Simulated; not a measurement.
## V_Li (site 1) in Li3As (P6_3/mmc): charge-transition levels and formation energies

Aim: at which Fermi levels does V_Li (site 1) in Li3As (P6_3/mmc) change its charge? The model is a cell of 72 host atoms with 1 Li taken out.

Program: an electronic-structure code. Level of theory: place-levels on PBEsol runs: charge-transition levels and formation energies with image-charge correction and potential alignment at the atomic sites. Results are calculated unless marked as measured.

### Step 1. The starting structure

The cell holds 71 atoms: 53 Li and 18 As. Cell: a = 12.987 Å, b = 12.987 Å, c = 7.729 Å, α = 90.0°, β = 90.0°, γ = 120.0°. It derives from Li3As (space group P6_3/mmc). Nearest the centre at fractional (0.556, 0.444, 0.415): Li36 at 2.56 Å, As39 at 2.59 Å, Li56 at 2.81 Å, As31 at 2.81 Å, As62 at 2.81 Å, Li64 at 2.81 Å, Li33 at 2.81 Å, As38 at 2.81 Å.

Structure file:

```xyz
71
Lattice="12.9871 0.0000 0.0000 -6.4935 11.2472 0.0000 0.0000 0.0000 7.7292" Properties=species:S:1:pos:R:3 pbc="T T T"
Li    0.0000    0.0000    1.9323
Li    0.0000    0.0000    5.7969
Li    0.0000    2.4994    4.5188
Li    2.1645    1.2497    0.6542
Li    2.1645    1.2497    3.2104
Li    0.0000    2.4994    7.0750
As    0.0000    2.4994    1.9323
As    2.1645    1.2497    5.7969
Li   -2.1645    3.7491    1.9323
Li   -2.1645    3.7491    5.7969
Li   -2.1645    6.2484    4.5188
Li    0.0000    4.9987    0.6542
Li    0.0000    4.9987    3.2104
Li   -2.1645    6.2484    7.0750
As   -2.1645    6.2484    1.9323
As    0.0000    4.9987    5.7969
Li   -4.3290    7.4981    1.9323
Li   -4.3290    7.4981    5.7969
Li   -4.3290    9.9975    4.5188
Li   -2.1645    8.7478    0.6542
Li   -2.1645    8.7478    3.2104
Li   -4.3290    9.9975    7.0750
As   -4.3290    9.9975    1.9323
As   -2.1645    8.7478    5.7969
Li    4.3290    0.0000    1.9323
Li    4.3290    0.0000    5.7969
Li    4.3290    2.4994    4.5188
Li    6.4935    1.2497    0.6542
Li    6.4935    1.2497    3.2104
Li    4.3290    2.4994    7.0750
As    4.3290    2.4994    1.9323
As    6.4935    1.2497    5.7969
Li    2.1645    3.7491    1.9323
Li    2.1645    3.7491    5.7969
Li    2.1645    6.2484    4.5188
Li    4.3290    4.9987    0.6542
Li    2.1645    6.2484    7.0750
As    2.1645    6.2484    1.9323
As    4.3290    4.9987    5.7969
Li    0.0000    7.4981    1.9323
Li    0.0000    7.4981    5.7969
Li    0.0000    9.9975    4.5188
Li    2.1645    8.7478    0.6542
Li    2.1645    8.7478    3.2104
Li    0.0000    9.9975    7.0750
As    0.0000    9.9975    1.9323
As    2.1645    8.7478    5.7969
Li    8.6581    0.0000    1.9323
Li    8.6581    0.0000    5.7969
Li    8.6581    2.4994    4.5188
Li   10.8226    1.2497    0.6542
Li   10.8226    1.2497    3.2104
Li    8.6581    2.4994    7.0750
As    8.6581    2.4994    1.9323
As   10.8226    1.2497    5.7969
Li    6.4935    3.7491    1.9323
Li    6.4935    3.7491    5.7969
Li    6.4935    6.2484    4.5188
Li    8.6581    4.9987    0.6542
Li    8.6581    4.9987    3.2104
Li    6.4935    6.2484    7.0750
As    6.4935    6.2484    1.9323
As    8.6581    4.9987    5.7969
Li    4.3290    7.4981    1.9323
Li    4.3290    7.4981    5.7969
Li    4.3290    9.9975    4.5188
Li    6.4935    8.7478    0.6542
Li    6.4935    8.7478    3.2104
Li    4.3290    9.9975    7.0750
As    4.3290    9.9975    1.9323
As    6.4935    8.7478    5.7969
```

Known beforehand: the electronic dielectric constant, (7.53, 7.53, 7.64), and the static one, (12.05, 12.05, 12.20), computed on the host (DFPT, PBEsol).

The cell's shortest repeat is 7.7 Å.

### Step 2. Charge states

A transition level is the Fermi level at which two charge states cost the same, so each charge needs its own total energy, at its own relaxed structure.

Each atom starts 0.03 Å or so off its site in a random direction: a symmetric start keeps its symmetry, and would miss off-centre moves and Jahn–Teller distortions. Forces are taken at the zone centre alone. The cell holds 1 electron more than the neutral one, with a uniform background that keeps it neutral on the whole.

One of the inputs; charge, spin and start change from state to state.

qm1.relax/input.yaml reads:

```yaml
crystal:
  lattice:
    - [4.32903255, -3.0e-08, 0.0]
    - [-2.16451625, 3.74905217, 0.0]
    - [0.0, 0.0, 7.72919094]
  atoms:
    - { symbol: Li, position: [0.0, 0.0, 0.25] }
    - { symbol: Li, position: [0.0, 0.0, 0.75] }
    - { symbol: Li, position: [0.33333333, 0.66666667, 0.58463474] }
    - { symbol: Li, position: [0.66666667, 0.33333333, 0.08463474] }
    - { symbol: Li, position: [0.66666667, 0.33333333, 0.41536526] }
    - { symbol: Li, position: [0.33333333, 0.66666667, 0.91536526] }
    - { symbol: As, position: [0.33333333, 0.66666667, 0.25] }
    - { symbol: As, position: [0.66666667, 0.33333333, 0.75] }
  supercell: [3, 3, 1]
  defects: [{ vacancy: 36 }]
total_charge: -1
basis:
  ecutwfc: 420
  xc_grid: 2
hamiltonian:
  xc: pbesol
kpoints:
  mp_grid: { grid: [1, 1, 1] }
scf:
  occupations: { method: fixed }
  max_iter: 100
output:
  forces: true
  charged_corrections: { epsilon: [7.53, 7.53, 7.64], static_epsilon: [12.05, 12.05, 12.2] }
relax:
  f_tol: 0.02
  max_steps: 80
  random_displacement: { amplitude: 0.03, seed: 4367 }
checkpoint:
  write: "../qm1.relax.run"
  compress: false
  write_wavefunctions: true
  write_every: 100000
```

Started as:

```console
dft run input.yaml --threads 4 --pin off --max-ram 6594MiB --backend cpu --events-out ev --progress --plain --runs-dir out
```

The relaxed structure is kept and the sampling changed to a 2×2×2 shifted mesh.

The run of this state that the levels use, under PBEsol:

qm1.point/input.yaml reads:

```yaml
crystal:
  checkpoint: "../qm1.relax.run"
  host: checkpoint
total_charge: -1
basis:
  ecutwfc: 420
  xc_grid: 2
hamiltonian:
  xc: pbesol
kpoints:
  mp_grid: { grid: [2, 2, 2], shift: [0.5, 0.5, 0.5] }
scf:
  occupations: { method: fermi_dirac, width: 0.01 }
  max_iter: 100
output:
  forces: true
  eigenvalues: true
  charged_corrections:
    epsilon: [7.53, 7.53, 7.64]
    static_epsilon: [12.05, 12.05, 12.2]
    defect_position: [0.555556, 0.444444, 0.414785]
  eigenstates: { localisation: true }
  populations: true
  band_densities: [{ bands: [v1, v1] }, { bands: [c1, c1] }]
  write_density: true
  write_potential: true
  volumetric_format: npy
  elf: true
checkpoint:
  read: "../qm1.relax.run"
  write: "../qm1.point.run"
  compress: false
  write_wavefunctions: false
  write_every: 100000
```

Relaxations under PBEsol at the zone centre alone; times on 4 threads of Arm Neoverse V1, shared host:

```
charge  moment (μB)  occupations        outcome  steps  largest displacement against the far atoms (Å)     time
    −1            0        fixed      converged      7                                            0.38     44 s
     0            1        fixed      converged      9                                            0.38  2.2 min
    +1            0        fixed  not converged      -                                               -     47 s
    +1            0  fermi-dirac      converged      6                                            0.39     57 s
    +1            2        fixed      converged      6                                            0.39  1.7 min
```

Single points under PBEsol at a 2×2×2 shifted mesh; times on 4 threads of Arm Neoverse V1, shared host:

```
charge  moment (μB)  occupations    outcome     time
    −1            0  fermi-dirac  converged  2.4 min
     0            1  fermi-dirac  converged  7.2 min
    +1            0  fermi-dirac  converged  2.5 min
    +1            2  fermi-dirac  converged  7.6 min
```

Distances (Å) from the ideal centre to the nearest atoms after relaxation with PBEsol:

```
charge  moment (μB)       1.       2.       3.       4.       5.       6.
    −1            0  Li 2.19  Li 2.45  Li 2.46  Li 2.46  Li 2.71  Li 2.71
     0            1  Li 2.21  Li 2.45  Li 2.45  Li 2.45  Li 2.68  Li 2.70
    +1            0  Li 2.22  Li 2.43  Li 2.43  Li 2.44  Li 2.68  Li 2.69
    +1            2  Li 2.23  Li 2.43  Li 2.43  Li 2.43  Li 2.69  Li 2.69
```

### Step 3. Placing the levels, PBEsol

A charged cell interacts with its images and the background, and its potential has another zero than the host's. place-levels removes the first by a point-charge model, screened by the static dielectric constant since the ions have relaxed around the charge, and the second by comparing potentials at atoms far from the defect.

The host is a run of the defect-free crystal in the same cutoffs, grids and k-points, so that basis and sampling errors cancel in part in the differences. The host is run in a cell of 8 atoms on a matching mesh. Its band edges are searched through the zone by a band path, so the gap is smaller than, or equal to, that on the mesh. Chemical potentials are energies per atom of Li (bcc), run with the same functional and cutoff.

levels.point.yaml reads:

```yaml
host:
  run: host.point.run
states: [qm1.point.run, q0_M1.point.run, qp1.point.run, qp1_M2.point.run]
geometry_from:
  qm1.point.run: qm1.relax.run
  q0_M1.point.run: q0_M1.relax.run
  qp1.point.run: qp1.relax_smeared.run
  qp1_M2.point.run: qp1_M2.relax.run
  host.point.run: host.relax.run
chemical_potentials:
  Li:
    energy: -202.99658
    dataset: "<sha256 of the dataset>"
```

Started as:

```console
dft place-levels levels.point.yaml -- --threads 4 --pin off --max-ram 6594MiB
```

Numbers of over 12 decimals in the logs are rounded to 6 here.

What it wrote:

```text
[... repeated set-up lines and file paths are left out, and long positions are rounded to six places ...]
(+1/0) 0.000 eV above the valence edge (-0.305 eV without the band-filling correction), 0.554 eV under the conduction edge
(0/-1) 0.000 eV above the valence edge (-0.050 eV without the band-filling correction), 0.554 eV under the conduction edge
formation energy of charge +1: +1.808 eV with the Fermi level at the valence edge
formation energy of charge 0: +1.808 eV with the Fermi level at the valence edge
formation energy of charge -1: +1.808 eV with the Fermi level at the valence edge
  edges by pbesol, gap 0.554 eV; the host is sampled to repeats of 25.97 Å
  the defect's cells are sampled to repeats of 25.97 Å, like sampling
  charge +1: -97447.0507 eV with its correction of +0.031 eV, at epsilon [12.05, 12.05, 12.2], aligned at sites: -0.1215 eV, mean over 57 atomic sites at or beyond 3.86 Å from the host's site at [0.5556, 0.4444, 0.4154] by the defect at [0.5556, 0.4444, [...]
  states[2] (qp1.point.run): levels filled in part (TS 0.014 eV): its energy is of no whole electron's
  charge 0: +0.000 eV for its dipole among its images, +0.000 omitted
  states[1] (q0_M1.point.run): levels filled in part (TS 0.007 eV): its energy is of no whole electron's
  charge -1: -97438.5394 eV with its correction of +0.190 eV, at epsilon [12.05, 12.05, 12.2], aligned at sites: -0.0377 eV, mean over 57 atomic sites at or beyond 3.86 Å from the host's site at [0.5556, 0.4444, 0.4154] by the defect at [0.5556, 0.4444, [...]
  charge +1: states[3] (qp1_M2.point.run) stands 0.153 eV higher, with a moment of 2.00 μB against 0.00
  states[3] (qp1_M2.point.run): levels filled in part (TS 0.003 eV): its energy is of no whole electron's
  of states[2] (qp1.point.run): how wide its charge is, is not read beside other atoms or cores, and a band state would take no correction. [...]
  of states[1] (q0_M1.point.run): a band-filling correction moves a carrier to the host's band edge, which changes its energy by -0.050 eV; [...]
  of states[0] (qm1.point.run): how wide its charge is, is not read beside other atoms or cores, and a band state would take no correction. [...]
  of states[3] (qp1_M2.point.run): how wide its charge is, is not read beside other atoms or cores, and a band state would take no correction. [...]
```

It took 0.32 s on 4 threads of Arm Neoverse V1, shared host.

Levels between the charges placed, in eV above the valence top:

```
        gap (eV)  (+1/0)  (0/−1)
PBEsol      0.55    0.00    0.00
```

Corrections by state:

```
charge  moment (μB)  image terms and alignment (eV)  band filling (eV)                                  ε used  over the lowest of its charge, as the program ranks them, band filling apart (eV)
    +1          0.0                           0.031             -0.356  principal values (12.05, 12.05, 12.20)                                                                              0.000
     0          1.0                           0.000             -0.050                                       -                                                                              0.000
    −1          0.0                           0.190                  -  principal values (12.05, 12.05, 12.20)                                                                              0.000
    +1          2.0                           0.031                  -  principal values (12.05, 12.05, 12.20)                                                                              0.153
```

From the program's caveats on the states, each cut to its opening words:

- charge +1, −1, +1 (2 μB): how wide its charge is, is not read beside other atoms or cores, and a band state would take no correction
- charge +1: a band-filling correction moves a carrier to the host's band edge, which changes its energy by -0.356 eV
- charge +1: its alignment with the host at atomic sites is doubtful: the mean over the far sites moves by +0.1442 eV from their farther parts to their nearer, more than [...]
- charge +1: its displacements don't fall off away from the defect: farther atoms stand 0.025 Å off the host's places
- charge 0 (1 μB): a band-filling correction moves a carrier to the host's band edge, which changes its energy by -0.050 eV
- charge 0 (1 μB): its alignment with the host at atomic sites is doubtful: the mean over the far sites moves by +0.0953 eV from their farther parts to their nearer, more than [...]
- charge 0 (1 μB): its sublattices stand up to 0.0402 Å off the host's, which by the two runs' forces adds about +0.02 eV to its energy against the host's, and moves the band [...]
- charge 0 (1 μB): its displacements don't fall off away from the defect: farther atoms stand 0.034 Å off the host's places
- charge 0 (1 μB): its moments are held at its close (magnetization.spin_locking), by a field of 0.055 eV a Bohr magneton, and its energy and levels are of the state that this [...]
- charge −1: the host's ions (past the first shell or, of a walk that freed a part, those that it held) aren't shown at rest: they stand up to 0.218 Å off their sites, 0.31 [...]
- charge −1: its sublattices stand up to 0.0484 Å off the host's, which by the two runs' forces adds about +0.02 eV to its energy against the host's, and moves the band [...]
- charge −1: its displacements don't fall off away from the defect: farther atoms stand 0.068 Å off the host's places
- charge +1 (2 μB): its alignment with the host at atomic sites is doubtful: the mean over the far sites moves by +0.1414 eV from their farther parts to their nearer, more than [...]
- charge +1 (2 μB): its moments are held at its close (magnetization.spin_locking), by a field of 0.151 eV a Bohr magneton, and its energy and levels are of the state that this [...]

The host's formation energy from the elements is -0.716 eV per atom; it sets how far the chemical potentials can move.

Limit set by the element alone; other compounds of these elements are not counted. Chemical potentials from the elements' reference states: As 0.00 eV, Li -0.95 eV. Formation energies (As-rich), with the Fermi level at the valence top and at the conduction bottom (gap 0.55 eV):

```
charge  at valence top (eV)  at conduction bottom (eV)  correction included (eV)
    +1                 0.85                       1.41                     -0.32
     0                 0.85                       0.85                     -0.05
    −1                 0.85                       0.30                      0.19
```

Fermi level (eV), lowest formation energy (eV) and a bar from the least value:
```
     0.00       0.85 ##############################
     0.05       0.80 ###########################
     0.10       0.75 #########################
     0.15       0.70 ######################
     0.20       0.65 ###################
     0.25       0.60 ################
     0.30       0.55 ##############
     0.35       0.50 ###########
     0.40       0.45 ########
     0.45       0.40 #####
     0.50       0.35 ###
     0.55       0.30
```

Limit set by the element alone; other compounds of these elements are not counted. Chemical potentials from the elements' reference states: Li 0.00 eV, As -2.86 eV. Formation energy by charge state (Li-rich; gap 0.55 eV):

```
charge  at valence top (eV)  at conduction bottom (eV)  correction included (eV)
    +1                 1.81                       2.36                     -0.32
     0                 1.81                       1.81                     -0.05
    −1                 1.81                       1.25                      0.19
```

(Fermi level (eV), lowest formation energy (eV)): (0.00, 1.81), (0.05, 1.76), (0.10, 1.71), (0.15, 1.66), (0.20, 1.61), (0.25, 1.56), (0.30, 1.51), (0.35, 1.46), (0.40, 1.40), (0.45, 1.35), (0.50, 1.30), (0.55, 1.25)

### Step 4. Outcome

| Item | Value |
| --- | --- |
| gap of the host | 0.55 eV (PBEsol) |
| level (plus 1/0) | 0.00 eV above the valence top (-0.31 eV above the valence top without the band-filling term) |
| level (0/minus 1) | 0.00 eV above the valence top (-0.05 eV above the valence top without the band-filling term) |
| lowest of the charges placed, just above the valence top (0.02 eV) | −1 |
| lowest of the charges placed, just below the conduction bottom (0.02 eV) | −1 |
| lowest formation energy at mid-gap of the charges run, As-rich | 0.58 eV |
| lowest formation energy at mid-gap of the charges run, Li-rich | 1.53 eV |

What this shows: Of the charges placed (−1, 0 and +1), −1 is the lowest from 0.02 eV above the valence top to 0.02 eV below the conduction bottom, a gap of 0.55 eV. Charges below −1 were not placed, so these runs say nothing of levels that involve them. States placed: +1 at 0 μB and 2 μB; 0 at 1 μB; −1 at 0 μB. Other spin states or structures, where not listed, weren't placed. The program finds carriers beyond a band edge of the host and adds a band-filling term at charge 0 (-0.05 eV) and +1 (-0.36 eV); steps to such a charge show no bound level, and a defect level inside a band would be read the same way. The program doubts the alignment of potentials for at least one state, a sign that the cell is small. Limits: the images are only 7.7 Å apart; PBEsol makes the gap too small and tends to spread out bound carriers; force components of up to 0.31 eV/Å remain in a run at the final settings.

[Logs are printed without paths, hosts, clocks, repeated set-up lines and the standing remarks that a program may print on its own settings, such as how far it seeks lower states.]

[Hosts, paths, dates, database ids (printed as entryN), source tags and the programs' standing remarks are cut or masked in the printed files.]

[Where a table of states has a column of steps, it counts the stored structures, which are thinned; the runs took as many ionic steps or more.]

[A defect's name tells the site on which it was built; relaxed atoms can leave that site.]

[For some hosts the program warned that the k-mesh of the response run may be too coarse for force constants and the static dielectric constant; such warnings are not shown here.]
